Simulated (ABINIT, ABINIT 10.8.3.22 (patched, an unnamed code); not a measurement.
## Converging GW for NaCl (Fm-3m) in ABINIT

Wanted: a converged G0W0 gap of NaCl (Fm-3m), or an estimate of the limit.

Program: ABINIT 10.8.3.22 (patched build). Level of theory: PBE and many-body steps on it, plane waves. Results are calculated unless marked as measured.

The database entry behind the starting cell differs from later determinations by our own check (an axis about 0.4 % short against later determinations), so it need not match the best structure at ambient conditions.

### 1. Set-up

Symmetry: Fm-3m, No. 225, cubic system. Conventional cell: a = 5.620 Å, b = 5.620 Å, c = 5.620 Å, α = 90.00°, β = 90.00°, γ = 90.00°. Nearest to Na lie 6 Cl at 2.81 Å. Nearest to Cl lie 6 Na at 2.81 Å. Farther neighbours and most contacts between anions are not listed.

Structure file:

```cif
data_structure
_symmetry_space_group_name_H-M 'P 1'
_symmetry_Int_Tables_number 1
_cell_length_a 3.9739
_cell_length_b 3.9739
_cell_length_c 3.9739
_cell_angle_alpha 60.000
_cell_angle_beta 60.000
_cell_angle_gamma 60.000
_cell_volume 44.38
loop_
_atom_site_label
_atom_site_type_symbol
_atom_site_fract_x
_atom_site_fract_y
_atom_site_fract_z
_atom_site_occupancy
Na1 Na 0.00000 0.00000 0.00000 1
Cl2 Cl 0.50000 0.50000 0.50000 1
```

The cell and positions come from the Crystallography Open Database and are kept as given unless a step says otherwise.

### 2. Empty states on the mesh, 4×4×4 mesh, 88 bands

This step: ABINIT 10.8.3.22 (patched build); DFT, PBE, plane waves, norm-conserving pseudopotentials.

The sums over transitions need many empty states on a uniform mesh; this step solves for them.

run.abi

```
acell 3*1.0 Angstrom
rprim 
  0.000000000000 2.810000000000 2.810000000000
  2.810000000000 0.000000000000 2.810000000000
  2.810000000000 2.810000000000 0.000000000000
ntypat 2
znucl 11 17
natom 2
typat 1 2
xred 
  0.000000000000 0.000000000000 0.000000000000
  0.500000000000 0.500000000000 0.500000000000
pp_dirpath "pseudos"
pseudos "Na.upf, Cl.upf"
ecut 38
ngkpt 4 4 4
nshiftk 1
shiftk 0 0 0
kptopt 1
chksymbreak 0
iscf -2
irdden 1
istwfk *1
nband 88
nbdbuf 8
tolwfr 1e-09
nstep 60
prtvol 0
indata_prefix "in"
outdata_prefix "out"
tmpdata_prefix "tmp"
```

Launch:

```console
$ abinit run.abi > log
```

Numbers of over 12 decimals in the logs are rounded to 6 here.

Log:

```text
.Version 10.8.3.22 of ABINIT. v10.8.2 released Aug 2026.

 Symmetries : space group Fm -3 m (#225); Bravais cF (face-center cubic)
[... echo of the input left out ...]
== DATASET  1 ==================================================================
-   mpi_nproc: 1, omp_nthreads: -1 (-1 if OMP is not activated)

--- !DatasetInfo
iteration_state: {dtset: 1, }
dimensions: {natom: 2, nkpt: 8, mband: 88, nsppol: 1, nspinor: 1, nspden: 1, mpw: 3383, }
cutoff_energies: {ecut:  38.0, pawecutdg:  -1.0, }
[...]
2.80427    2.88683    2.90839    2.90839    2.90839    2.91871    2.91871    2.91871
   3.02479    3.02479    3.02479    3.04581    3.10904    3.10905    3.18257    3.18592
 prteigrs : prtvol=0 or 1, do not print more k-points.

== END DATASET(S) ==============================================================
================================================================================

 -outvars: echo values of variables after computation  --------
            nband          88
             nkpt           8
          spgroup         225
 [... the other variables as echoed above ...]

 Calculation completed.
```

Run time: 47 s. Hardware: 1 MPI rank of Intel Xeon Platinum 8375C at 2.90GHz (Ice Lake), shared host; peak memory 0.1 GiB.

This step gave:

| Quantity | Value |
| --- | --- |
| gap | 5.150 eV |
| k of the valence top | 0, 0, 0 |
| k of the conduction bottom | 0, 0, 0 |
| least direct gap | 5.150 eV |
| k points computed | 8 |
| lowest point of the top converged band, above the valence top | 76.1511 eV |

On this mesh the gap is 5.150 eV.

The density comes from a self-consistent run that is not shown.

### 3. Screening, 4×4×4 mesh, 17 bands, screening to 62.6 eV

The RPA dielectric matrix is built and inverted for each q.

This step: RPA screening on PBE, plane waves, norm-conserving pseudopotentials.

run.abi, as its differences from that of step 2:

```diff
@@ -20,10 +20,11 @@
 chksymbreak 0
-iscf -2
-irdden 1
 istwfk *1
-nband 88
-nbdbuf 8
-tolwfr 1e-09
-nstep 60
-prtvol 0
+occopt 1
+irdwfk 1
+optdriver 3
+nband 17
+ecuteps 2.3
+inclvkb 2
+awtr 1
+symchi 1
 indata_prefix "in"
```

Launch:

```console
$ abinit run.abi > log
```

Log:

```text
.Version 10.8.3.22 of ABINIT. v10.8.2 released Aug 2026.

 Symmetries : space group Fm -3 m (#225); Bravais cF (face-center cubic)
[... echo of the input left out ...]
== DATASET  1 ==================================================================
-   mpi_nproc: 1, omp_nthreads: -1 (-1 if OMP is not activated)

--- !DatasetInfo
iteration_state: {dtset: 1, }
dimensions: {natom: 2, nkpt: 8, mband: 17, nsppol: 1, nspinor: 1, nspden: 1, mpw: 3383, }
cutoff_energies: {ecut:  38.0, pawecutdg:  -1.0, }
electrons: {nelect:   1.60000000E+01, charge:   0.00000000E+00, occopt:   1.00000000E+00, tsmear:   1.00000000E-02, }

 SCREENING: Calculation of the susceptibility and dielectric matrices

 Based on a program developped by R.W. Godby, V. Olevano, G. Onida, and L. Reining.
 Incorporated in ABINIT by V. Olevano, G.-M. Rignanese, and M. Torrent.
.Using double precision arithmetic ; gwpc =  8

[... cell and pseudopotentials left out ...]
--------------------------------------------------------------------------------

 ==== K-mesh for the wavefunctions ====
 Number of points in the irreducible wedge :     8
[... list of points left out ...]
 Together with 48 symmetry operations and time-reversal symmetry
 yields    64 points in the full Brillouin Zone.

 ==== Q-mesh for the screening function ====
 Number of points in the irreducible wedge :     8
[... list of points left out ...]
 Together with 48 symmetry operations and time-reversal symmetry
 yields    64 points in the full Brillouin Zone.

 setmesh: FFT mesh size selected  =    25x   25x   25
          total number of points  =        15625

 vcoul_init : cutoff-mode = AUXILIARY_FUNCTION
 q-points for optical limit:   1
     1)      0.000010    0.000020    0.000030

- screening: taking advantage of time-reversal symmetry
- Maximum band index for partially occupied states nbvw = 8
- Remaining bands to be divided among processors   nbcw = 9
- Number of bands treated by each node ~9

 Number of electrons calculated from density =   16.0000; Expected =   16.0000
 average of density, n =  0.053429
 r_s =    1.6471
 omega_plasma =   22.2968 [eV]

 calculating chi0 at frequencies [eV] :
  1    0.000000E+00    0.000000E+00
  2    0.000000E+00    2.229681E+01

--------------------------------------------------------------------------------
  q-point number  1        q = ( 0.000000, 0.000000, 0.000000) [r.l.u.]
--------------------------------------------------------------------------------
[... chi0 elements left out ...]
 For q-point:  0.000010 0.000020 0.000030
  dielectric constant =   2.3219
  dielectric constant without local fields =   2.7219

  Average fulfillment of the sum rule on Im[epsilon] for q-point    1 :     14.02  [%]
[... wings left out ...]
  q-point number  2        q = ( 0.250000, 0.000000, 0.000000) [r.l.u.]
--------------------------------------------------------------------------------
[... chi0 elements left out ...]
  Average fulfillment of the sum rule on Im[epsilon] for q-point    2 :     33.85  [%]

 [... 6 further q-points ...]
```

Elapsed: 4.3 s, on 1 MPI rank; peak memory 0.18 GiB.

Numbers from this step:

```yaml
eps_infinity_with_local_fields_on_this_mesh_along_the_program_s_q_direction: 2.322
the_same_without_local_fields: 2.722
plasma_frequency: 22.30 eV
plane_waves_in_the_screening_matrix: 59
```

Local fields lower ε∞ by 15 %. On a Γ-centred mesh this coarse the value itself is usually too large, while a short band sum pulls it down.

### 4. 17 bands, 62.6 eV

The self-energy is evaluated for the states that the input lists, and the levels follow from it, in one-shot runs by the linearised quasiparticle equation.

This step: G0W0 on PBE, plane waves, norm-conserving pseudopotentials.

run.abi, as its differences from that of step 3:

```diff
@@ -23,8 +23,15 @@
 irdwfk 1
-optdriver 3
+optdriver 4
 nband 17
+gwcalctyp 0
+ecutsigx 38
+symsigma 1
+nkptgw 1
+kptgw 
+  0.0000000000 0.0000000000 0.0000000000
+bdgw 
+  6 12
 ecuteps 2.3
-inclvkb 2
-awtr 1
-symchi 1
+irdscr 1
+ppmodel 1
 indata_prefix "in"
```

Launch:

```console
$ abinit run.abi > log
```

Log:

```text
.Version 10.8.3.22 of ABINIT. v10.8.2 released Aug 2026.

 Symmetries : space group Fm -3 m (#225); Bravais cF (face-center cubic)
[... echo of the input left out ...]
== DATASET  1 ==================================================================
-   mpi_nproc: 1, omp_nthreads: -1 (-1 if OMP is not activated)

--- !DatasetInfo
iteration_state: {dtset: 1, }
dimensions: {natom: 2, nkpt: 8, mband: 17, nsppol: 1, nspinor: 1, nspden: 1, mpw: 3383, }
cutoff_energies: {ecut:  38.0, pawecutdg:  -1.0, }
electrons: {nelect:   1.60000000E+01, charge:   0.00000000E+00, occopt:   1.00000000E+00, tsmear:   1.00000000E-02, }

 SIGMA: Calculation of the GW corrections

 Based on a program developped by R.W. Godby, V. Olevano, G. Onida, and L. Reining.
 Incorporated in ABINIT by V. Olevano, G.-M. Rignanese, and M. Torrent.
.Using double precision arithmetic ; gwpc =  8

[... cell and pseudopotentials left out ...]
--------------------------------------------------------------------------------

 ==== K-mesh for the wavefunctions ====
 Number of points in the irreducible wedge :     8
[... list of points left out ...]
 Together with 48 symmetry operations and time-reversal symmetry
 yields    64 points in the full Brillouin Zone.

 ==== Q-mesh for screening function ====
 Number of points in the irreducible wedge :     8
[... list of points left out ...]
 Together with 48 symmetry operations and time-reversal symmetry
 yields    64 points in the full Brillouin Zone.

 vcoul_init : cutoff-mode = AUXILIARY_FUNCTION
 q-points for optical limit:   1
     1)      0.000010    0.000020    0.000030
 setmesh: FFT mesh size selected  =    45x   45x   45
          total number of points  =        91125

 Number of electrons calculated from density =   16.0000; Expected =   16.0000
 average of density, n =  0.053429
 r_s =    1.6471
 omega_plasma =   22.2968 [eV]

 === KS Band Gaps ===
  >>>> For spin  1
   Minimum direct gap =   5.1497 [eV], located at k-point      :   0.0000  0.0000  0.0000
   Fundamental gap    =   5.1497 [eV], Top of valence bands at :   0.0000  0.0000  0.0000
                                       Bottom of conduction at :   0.0000  0.0000  0.0000
 SIGMA fundamental parameters:
 PLASMON POLE MODEL  1
 number of plane-waves for SigmaX                 3383
 number of plane-waves for SigmaC and W             59
 number of plane-waves for wavefunctions          3383
 number of bands                                    17
 number of independent spin polarizations            1
 number of spinorial components                      1
 number of k-points in IBZ                           8
 number of q-points in IBZ                           8
 number of symmetry operations                      48
 number of k-points in BZ                           64
 number of q-points in BZ                           64
 number of frequencies for dSigma/dE                 9
 frequency step for dSigma/dE [eV]                0.25
 number of omega for Sigma on real axis              0
 max omega for Sigma on real axis  [eV]           0.00
 zcut for avoiding poles [eV]                     0.10

 EPSILON^-1 parameters (SCR file):
 dimension of the eps^-1 matrix on file             59
 dimension of the eps^-1 matrix used                59
 number of plane-waves for wavefunctions          3383
 number of bands                                    17
 number of q-points in IBZ                           8
 number of frequencies                               2
 number of real frequencies                          1
 number of imag frequencies                          1

 matrix elements of self-energy operator (all in [eV])

 Perturbative Calculation

--- !SelfEnergy_ee
iteration_state: {dtset: 1, }
kpoint     : [   0.000,    0.000,    0.000, ]
spin       : 1
KS_gap     :    5.150
QP_gap     :    7.932
Delta_QP_KS:    2.782
data: !SigmaeeData |
     Band     E0 <VxcDFT>   SigX SigC(E0)      Z dSigC/dE  Sig(E)    E-E0       E
        6  -0.539 -14.493 -18.927   2.884   0.822  -0.217 -15.766  -1.273  -1.812
        7  -0.539 -14.493 -18.927   2.884   0.822  -0.217 -15.766  -1.273  -1.812
        8  -0.539 -14.493 -18.927   2.884   0.822  -0.217 -15.766  -1.273  -1.812
        9   4.611  -8.178  -4.163  -2.289   0.875  -0.143  -6.668   1.509   6.121
       10  10.523  -8.376  -3.599  -2.041   0.874  -0.144  -5.986   2.391  12.914
       11  10.523  -8.376  -3.599  -2.041   0.874  -0.144  -5.986   2.391  12.914
       12  10.523  -8.376  -3.599  -2.041   0.874  -0.144  -5.986   2.391  12.914

== END DATASET(S) ==============================================================
================================================================================

 -outvars: echo values of variables after computation  --------
           etotal      0.0000000000E+00
            nband          17
             nkpt           8
          spgroup         225
 [... the other variables as echoed above ...]

 Calculation completed.
```

Wall time 2.8 s (1 MPI rank); peak memory 0.22 GiB.

Numbers from this step:

```yaml
g0w0_gap_on_the_points_computed: 7.933 eV
starting_gap_on_the_mesh: 5.150 eV
k_of_the_valence_top: 0, 0, 0
k_of_the_conduction_bottom: 0, 0, 0
z_at_the_valence_top: 0.822
z_at_the_conduction_bottom: 0.875
least_direct_g0w0_gap_on_the_computed_points: 7.933 eV
```

The gap on the mesh goes from 5.15 eV to 7.93 eV, a correction of +2.78 eV.

### 5. Screening, 4×4×4 mesh, 37 bands, screening to 114.3 eV

This step: RPA screening on PBE, plane waves, norm-conserving pseudopotentials.

run.abi, as its differences from that of step 4:

```diff
@@ -23,15 +23,8 @@
 irdwfk 1
-optdriver 4
-nband 17
-gwcalctyp 0
-ecutsigx 38
-symsigma 1
-nkptgw 1
-kptgw 
-  0.0000000000 0.0000000000 0.0000000000
-bdgw 
-  6 12
-ecuteps 2.3
-irdscr 1
-ppmodel 1
+optdriver 3
+nband 37
+ecuteps 4.2
+inclvkb 2
+awtr 1
+symchi 1
 indata_prefix "in"
```

Launch:

```console
$ abinit run.abi > log
```

Log:

```text
.Version 10.8.3.22 of ABINIT. v10.8.2 released Aug 2026.

 Symmetries : space group Fm -3 m (#225); Bravais cF (face-center cubic)
[... echo of the input left out ...]
== DATASET  1 ==================================================================
-   mpi_nproc: 1, omp_nthreads: -1 (-1 if OMP is not activated)

--- !DatasetInfo
iteration_state: {dtset: 1, }
dimensions: {natom: 2, nkpt: 8, mband: 37, nsppol: 1, nspinor: 1, nspden: 1, mpw: 3383, }
cutoff_energies: {ecut:  38.0, pawecutdg:  -1.0, }
electrons: {nelect:   1.60000000E+01, charge:   0.00000000E+00, occopt:   1.00000000E+00, tsmear:   1.00000000E-02, }

 SCREENING: Calculation of the susceptibility and dielectric matrices

 Based on a program developped by R.W. Godby, V. Olevano, G. Onida, and L. Reining.
 Incorporated in ABINIT by V. Olevano, G.-M. Rignanese, and M. Torrent.
.Using double precision arithmetic ; gwpc =  8

[... cell and pseudopotentials left out ...]
--------------------------------------------------------------------------------

 ==== K-mesh for the wavefunctions ====
 Number of points in the irreducible wedge :     8
[... list of points left out ...]
 Together with 48 symmetry operations and time-reversal symmetry
 yields    64 points in the full Brillouin Zone.

 ==== Q-mesh for the screening function ====
 Number of points in the irreducible wedge :     8
[... list of points left out ...]
 Together with 48 symmetry operations and time-reversal symmetry
 yields    64 points in the full Brillouin Zone.

 setmesh: FFT mesh size selected  =    27x   27x   27
          total number of points  =        19683

 vcoul_init : cutoff-mode = AUXILIARY_FUNCTION
 q-points for optical limit:   1
     1)      0.000010    0.000020    0.000030

- screening: taking advantage of time-reversal symmetry
- Maximum band index for partially occupied states nbvw = 8
- Remaining bands to be divided among processors   nbcw = 29
- Number of bands treated by each node ~29

 Number of electrons calculated from density =   16.0000; Expected =   16.0000
 average of density, n =  0.053429
 r_s =    1.6471
 omega_plasma =   22.2968 [eV]

 calculating chi0 at frequencies [eV] :
  1    0.000000E+00    0.000000E+00
  2    0.000000E+00    2.229681E+01

--------------------------------------------------------------------------------
  q-point number  1        q = ( 0.000000, 0.000000, 0.000000) [r.l.u.]
--------------------------------------------------------------------------------
[... chi0 elements left out ...]
 For q-point:  0.000010 0.000020 0.000030
  dielectric constant =   2.3604
  dielectric constant without local fields =   2.7744

  Average fulfillment of the sum rule on Im[epsilon] for q-point    1 :     35.73  [%]
[... wings left out ...]
  q-point number  2        q = ( 0.250000, 0.000000, 0.000000) [r.l.u.]
--------------------------------------------------------------------------------
[... chi0 elements left out ...]
  Average fulfillment of the sum rule on Im[epsilon] for q-point    2 :     49.23  [%]

 [... 6 further q-points ...]
```

Wall time 11 s (1 MPI rank); peak memory 0.19 GiB.

Numbers from this step:

```
ε∞ with local fields, on this mesh, along the program's q direction : 2.360
the same without local fields                                       : 2.774
plasma frequency                                                    : 22.30 eV
plane waves in the screening matrix                                 : 113
```

(Part 1 of 2 ends here.)

[Paths, hosts, dates, memory and timing lines, banners, echoed tables and standing remarks are left out of the program output.]

[Logs are printed without paths, hosts, clocks, repeated set-up lines and the standing remarks that a program may print on its own settings, such as how far it seeks lower states.]

[Runs of the session that timed out or met a known fault of the program may be left out.]

[Hosts, paths, dates, database ids (printed as entryN), source tags and the programs' standing remarks are cut or masked in the printed files.]

[G0W0 gaps are taken among the corrected bands and points alone; a level outside them can change the order at an edge.]

[Where the unnamed code stands beside ABINIT at settings called matched, ABINIT's density can come from a denser mesh and the files from another edition; pairs whose starting gaps differed by over 0.03 eV were left out, so agreement reads better than it is.]
